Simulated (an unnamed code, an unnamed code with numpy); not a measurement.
# LiF (Griceite): band edges, effective masses and transport, part 2 of 2

How do electrons and holes move in LiF (Griceite)? Find the band edges, their curvature and the transport coefficients against doping.

unnamed code; DFT LDA, scalar-relativistic, plane waves, PAW.

So far. Step 3 (Run at the given cell): At this level the gap is 8.84 eV on the k-mesh of the self-consistent run, which can miss the band edges. Step 4 (Band mesh and path): The path shows a nearly direct (within 0.01 eV) gap of 8.84 eV (valence top between K and Γ, conduction bottom at Γ).

**7. Effective masses**

The curvature is taken from levels at small steps around each extremum, in 13 directions and at two step lengths.

The input, input.yaml:

```yaml
crystal:
  lattice:
    - [0.0, 2.014, 2.014]
    - [2.014, 0.0, 2.014]
    - [2.014, 2.014, 0.0]
  atoms:
    - { symbol: Li, position: [0.0, 0.0, 0.0] }
    - { symbol: F, position: [0.5, 0.5, 0.5] }
kpoints:
  mp_grid: { grid: [10, 10, 10] }
hamiltonian:
  xc: lda
scf:
  occupations: { method: gaussian, width: 0.01 }
  n_extra_bands: 8
output:
  eigenvalues: true
  eigenstates:
    kpoints:
      - [0.0, 0.0, 0.0]
      - [0.0, 0.002564304, 0.002564304]
      - [0.002564304, 0.0, 0.002564304]
      - [0.002564304, 0.002564304, 0.0]
      - [0.001813237, 0.001813237, 0.003626474]
      - [-0.001813237, 0.001813237, 0.0]
      - [0.001813237, 0.003626474, 0.001813237]
      - [-0.001813237, 0.0, 0.001813237]
      [... 98 more points cut here ...]
checkpoint:
  read: start.run
  write: ck
  compress: false
  write_wavefunctions: false
  write_every: 100000
```

Started as:

```console
$ dft run input.yaml --threads 4 --pin off --max-ram 16384MiB --backend cpu --events-out ev --progress --plain --runs-dir out
```

Numbers of over 12 decimals in the logs are rounded to 6 here.

Output:

```text
[...]
Crystal: 2 atoms, lattice volume = 16.338 Å³
Basis set: ecut = 420 eV, 331 PW (Γ)
Bands: 13, of which v1, the nominal top of the filled ones, is band 5 counted from 1 (4 counted from 0)
Symmetry: 48 space group operations
[...]
k-points: 47 of 1000
[...]
SCF iter   3: F=-998.666306 eV  HF=-998.666306 eV  |F-HF|=1.37e-10  |Δ(HF+E_count)|=  2.89e-10  Δρ=1.86e-6  dr2=1.33e-10  ethr=6.44e-12  ⟨swp⟩=1.0  Hψ=1560  notcnv=0
SCF 1 converged in 3 iterations: F = -998.666306 eV  dr2 = 1.33e-10
[...]
SCF converged after 3 iterations
Free energy (F): -998.666306 eV
[...]
Internal energy: -998.666306 eV  (E = F + TS)
E sigma→0 (E₀):  -998.666306 eV
Fermi energy:    5.002467 eV
[...]
--- Band table (eV; the first three rows and the last of 47) ---
  k-point 0: bands = [... 1 lower, -18.9991, 0.5808, 0.5808, 0.5808, 9.4241, 24.0334, 24.0334, 24.0334, ... 4 higher]
  k-point 1: bands = [... 1 lower, -18.9596, 0.2867, 0.5576, 0.5576, 9.7103, 21.4244, 22.8203, 22.8203, ... 4 higher]
  k-point 2: bands = [... 1 lower, -18.8534, -0.4179, 0.4983, 0.4983, 10.3382, 18.9743, 21.3346, 21.3346, ... 4 higher]
  k-point 46: bands = [... 1 lower, -18.2971, -1.8759, -1.2396, -0.2488, 15.1154, 15.4256, 17.6184, 19.5756, ... 4 higher]
```

Elapsed: 0.28 s, on 4 threads of Intel Xeon 6975P-C (Granite Rapids), shared host; peak memory 0.3 GiB.

This step gave:

- gap: 8.841 eV
- least direct gap at the extrema: 8.843 eV

Principal masses from central differences at 0.008 and 0.03 1/Å; none where several bands meet, where no mass tensor could be fitted or where the gap at the point is too small for a parabola. Band extrema:

```
      band     point  k1      k2       k3  valleys in the zone  degeneracy  E - E_VBM (eV)  direct gap there (eV)  m1 (m_e)  m2 (m_e)  m3 (m_e)  DOS mass of one valley (m_e)  conductivity mass (m_e)  non-parabolicity (1/eV)
conduction         Γ   0       0        0                    1           1           8.841                  8.843       0.9       0.9       0.9                           0.9                      0.9                        -
   valence  Γ-K 0.15   0  0.0562  -0.0562                   12           1               0                  9.089      1.18      3.79      60.7                          6.47                     2.66                        -
```

Cartesian directions of the cell. Directional masses, by row:

```
      band     point  branch from the edge  offset from the edge (eV)  m along 100 (m_e)  m along 010 (m_e)  m along 001 (m_e)  m along 110 (m_e)  m along 101 (m_e)  m along 011 (m_e)  m along 111 (m_e)
conduction         Γ                     1                          0              0.899              0.899              0.899                0.9                0.9                0.9                0.9
   valence  Γ-K 0.15                     1                          0               3.77               2.31               2.31               2.88               2.88               1.18               1.54
   valence  Γ-K 0.15                     2                      0.069                  -               3.62               3.62                  -                  -               3.96                  -
```

The band alignment (eV, zero at the valence-band maximum):

```
                  energy (eV)
    conduction Γ         8.84
valence Γ-K 0.15         0.00
valence Γ-K 0.15        -0.07
```

The refined gap is 8.841 eV, within a few meV of the value on the ground-state mesh.

**8. Boltzmann transport at constant relaxation time**

Boltzmann transport with one relaxation time: doping only moves the chemical potential, and τ drops out of the Seebeck and Hall coefficients.

This step: DFT LDA, scalar-relativistic, plane waves, PAW (unnamed code with numpy post-processing).

This step gave:

| Item | Value |
| --- | --- |
| hole density-of-states mass at 300 K | 20.1 m_e, all valleys |
| electron density-of-states mass at 300 K | 0.904 m_e, all valleys; rough where light |
| gap used | 8.841 eV |

Rigid bands, constant relaxation time; rows that the mesh does not resolve are left out; x, y and z agree. Transport, by row, the first 40 of 48 rows:

```
T (K)  doping (cm^-3, + holes)  mu - E_VBM (eV)  S x (uV/K)  sigma/tau x (1/(Ω m s))  kappa_e/tau x (W/(m K s))  S² sigma/tau x (W/(m K² s))  R_H, B along z (cm³/C)  Lorenz number (1e-8 V²/K²)  conductivity mass (m_e)  minority/majority carriers  mean S with tau ~ 1/DOS (uV/K)
  300                 -1.00e21            9.219       -28.5                  2.74e19                    1.98e14                      2.23e10                 -0.0062                         2.4                     1.03                   3.10e-155                           -15.8
  300                 -3.00e20            9.014       -60.1                  8.85e18                    6.06e13                      3.19e10                 -0.0207                        2.28                    0.956                   2.80e-151                           -37.9
  300                 -1.00e20             8.92      -115.5                  3.01e18                    1.89e13                      4.01e10                 -0.0624                        2.09                    0.937                   3.20e-149                           -83.9
  300                 -3.00e19            8.862      -199.3                  9.05e17                    5.32e12                      3.60e10                  -0.209                        1.96                    0.934                   1.00e-147                            -158
  300                 -1.00e19            8.826        -287                  3.02e17                    1.73e12                      2.49e10                  -0.626                        1.91                    0.932                   1.20e-146                            -241
  300                 -3.00e18            8.792        -388                  9.08e16                    5.13e11                      1.37e10                   -2.09                        1.88                    0.931                   1.50e-145                          -340.1
  300                 -1.00e18            8.762      -481.9                  3.03e16                    1.71e11                       7.03e9                   -6.27                        1.88                     0.93                   1.40e-144                          -433.4
  300                 -1.00e17            8.703        -680                  3.03e15                    1.70e10                       1.40e9                   -62.7                        1.87                     0.93                   1.40e-142                          -631.2
  300                  1.00e17           0.2592        1046                  8.67e14                     4.32e9                       9.48e8                    39.5                        1.66                     3.25                   1.40e-142                            1020
  300                  1.00e18           0.1997       847.4                  8.67e15                    4.32e10                       6.22e9                    3.95                        1.66                     3.25                   1.40e-144                           821.5
  300                  3.00e18           0.1713       752.7                  2.60e16                    1.29e11                      1.47e10                    1.32                        1.66                     3.25                   1.60e-145                           726.8
  300                  1.00e19           0.1401         649                  8.67e16                    4.32e11                      3.65e10                   0.395                        1.66                     3.25                   1.40e-146                           623.1
  300                  3.00e19           0.1116       554.4                  2.60e17                    1.30e12                      7.99e10                   0.132                        1.66                     3.25                   1.60e-147                           528.6
  300                  1.00e20           0.0802       450.9                  8.66e17                    4.33e12                      1.76e11                  0.0394                        1.67                     3.26                   1.40e-148                           425.2
  300                  3.00e20           0.0508       356.9                  2.59e18                    1.31e13                      3.30e11                  0.0131                        1.68                     3.27                   1.50e-149                           331.7
  300                  1.00e21            0.016       255.4                  8.54e18                    4.43e13                      5.57e11                 0.00388                        1.73                      3.3                   1.20e-150                           231.7
  600                 -1.00e21            9.213       -56.2                  2.72e19                    3.76e14                      8.59e10                -0.00619                        2.31                     1.04                    2.20e-77                           -32.1
  600                 -3.00e20            9.002      -111.8                  8.71e18                    1.10e14                      1.09e11                 -0.0207                         2.1                    0.971                    4.30e-75                           -77.2
  600                 -1.00e20            8.894      -186.8                  2.96e18                    3.45e13                      1.03e11                 -0.0623                        1.94                    0.952                    1.10e-73                          -145.5
  600                 -3.00e19            8.812      -282.7                  8.94e17                    1.00e13                      7.14e10                  -0.208                        1.87                    0.946                    1.70e-72                          -237.2
  600                 -1.00e19             8.75      -374.9                  2.98e17                    3.31e12                      4.19e10                  -0.624                        1.85                    0.945                    1.70e-71                          -327.8
  600                 -3.00e18            8.685      -477.8                  8.95e16                    9.88e11                      2.04e10                   -2.08                        1.84                    0.944                    2.00e-70                          -430.1
  600                 -1.00e18            8.628      -572.2                  2.98e16                    3.29e11                       9.77e9                   -6.24                        1.84                    0.944                    1.80e-69                          -524.4
  600                 -1.00e17            8.509      -770.5                  2.98e15                    3.29e10                       1.77e9                   -62.4                        1.84                    0.944                    1.80e-67                          -722.6
  600                  1.00e17           0.5625        1127                  8.24e14                     8.38e9                       1.05e9                    36.5                         1.7                     3.42                    1.80e-67                               -
  600                  1.00e18           0.4434       928.3                  8.24e15                    8.38e10                       7.10e9                    3.65                         1.7                     3.42                    1.80e-69                             897
  600                  3.00e18           0.3866       833.6                  2.47e16                    2.51e11                      1.72e10                    1.22                         1.7                     3.42                    2.00e-70                           802.3
  600                  1.00e19           0.3243       729.8                  8.24e16                    8.38e11                      4.39e10                   0.365                         1.7                     3.42                    1.80e-71                           698.6
  600                  3.00e19           0.2674       635.2                  2.47e17                    2.52e12                      9.97e10                   0.122                         1.7                     3.42                    2.00e-72                           603.9
  600                  1.00e20           0.2049       531.6                  8.24e17                    8.39e12                      2.33e11                  0.0365                         1.7                     3.42                    1.80e-73                           500.3
  600                  3.00e20           0.1473       437.2                  2.47e18                    2.52e13                      4.72e11                  0.0122                         1.7                     3.42                    2.00e-74                           405.9
  600                  1.00e21           0.0821       334.4                  8.21e18                    8.47e13                      9.18e11                 0.00363                        1.72                     3.43                    1.70e-75                           303.3
  900                 -1.00e21            9.202       -82.1                  2.69e19                    5.33e14                      1.82e11                -0.00619                         2.2                     1.05                    2.60e-51                           -49.2
  900                 -3.00e20            8.979      -152.3                  8.55e18                    1.54e14                      1.98e11                 -0.0207                           2                    0.989                    1.60e-49                          -110.8
  900                 -1.00e20            8.852      -234.8                  2.90e18                    4.95e13                      1.60e11                 -0.0623                         1.9                    0.971                    2.40e-48                          -188.9
  900                 -3.00e19            8.743        -334                  8.76e17                    1.46e13                      9.77e10                  -0.208                        1.85                    0.965                    3.30e-47                          -285.9
  900                 -1.00e19            8.653      -427.3                  2.92e17                    4.83e12                      5.34e10                  -0.624                        1.84                    0.964                    3.10e-46                          -378.5
  900                 -3.00e18            8.558      -530.6                  8.78e16                    1.45e12                      2.47e10                   -2.08                        1.83                    0.963                    3.60e-45                          -481.5
  900                 -1.00e18            8.472      -625.1                  2.93e16                    4.82e11                      1.14e10                   -6.24                        1.83                    0.963                    3.20e-44                            -576
  900                 -1.00e17            8.294      -823.5                  2.93e15                    4.82e10                       1.98e9                   -62.4                        1.83                    0.963                    3.20e-42                          -774.3
```

Mean of the diagonal. Table of Seebeck coefficient by p-type doping:

```
p-type doping (cm^-3)  300 K (μV/K)  600 K (μV/K)  900 K (μV/K)
               1.0e17          1046          1127          1172
               1.0e18           847           928           973
               3.0e18           753           834           879
               1.0e19           649           730           775
               3.0e19           554           635           680
               1.0e20           451           532           576
               3.0e20           357           437           482
               1.0e21           255           334           379
```

Density of states against energy, zero at the valence-band maximum; read off at these points:

```
energy (eV)  density of states (states/eV/cell)
      -1.50                                1.50
      -1.00                                1.96
      -0.50                                3.49
      -0.26                                3.72
       0.00                               0.714
       0.50                                   0
       1.00                                   0
       1.50                                   0
       2.00                                   0
       2.50                                   0
       3.00                                   0
       3.50                                   0
       4.00                                   0
       4.50                                   0
       5.00                                   0
       5.50                                   0
       6.00                                   0
       6.50                                   0
       7.00                                   0
       7.50                                   0
       8.00                                   0
       8.50                                   0
       9.00                              0.0405
       9.50                               0.106
      10.00                               0.183
```

Settings: bands on 22×22×22 points, 2036 star functions (5 a point), sums on 120×120×120; no shift of the gap.

The thermal density-of-states mass of electrons, 0.90 mₑ, agrees with 0.9 mₑ from the curvature and the valley count.

**9. Results**

| Property | Result |
| --- | --- |
| gap | 8.841 eV, indirect |
| valence-band maximum | Γ–K at 0.15 |
| conduction-band minimum | Γ |
| electron masses (mₑ) | 0.9, 0.9, 0.9 |
| hole masses (mₑ) | 1.18, 3.79, 60.7 |
| hole valleys | 12 |
| Seebeck coefficient at 300 K, n-type 1e19 cm⁻³ (x, y, z) | -287, -287, -287 µV/K |
| Seebeck coefficient at 300 K, p-type 1e19 cm⁻³ (x, y, z) | 649, 649, 649 µV/K |

**Reading.** LiF (Griceite) has an indirect gap of 8.84 eV at this level, from Γ–K at 0.15 to Γ, with conductivity masses of 0.9 mₑ (from the curvature) for electrons and 2.7 mₑ for holes. The conduction valley is nearly isotropic. At 1e20 cm⁻³ and 300 K the power factor over τ is larger for holes, by a factor of 4.4; equal relaxation times are assumed, which favours heavy bands. Between 1e17 and 1e18 cm⁻³ the Seebeck coefficient of holes falls by 198 µV/K, the (k/e) ln 10 = 198 µV/K a decade of a non-degenerate gas. Holes in wide-gap halides tend to trap themselves and hop, and such crystals are hard to dope, so the p-type rows are formal. Semilocal functionals usually give gaps that are too small, and light masses that are too light along with them. The cell is held at the given size, where this functional leaves a pressure of -6.5 GPa; gaps, masses and elastic constants belong to that cell. A valley off the symmetry points is so flat that its masses mean little at room temperature. Heavy hole masses rest on level differences of a few meV, which the changing plane-wave count disturbs at this cutoff; they can be off by a quarter.

[Launcher and loader lines and one remark on files are left out of these logs.]

[Logs are printed without paths, hosts, clocks, repeated set-up lines and the standing remarks that a program may print on its own settings, such as how far it seeks lower states.]

[Hosts, paths, dates, database ids (printed as entryN), source tags and the programs' standing remarks are cut or masked in the printed files.]
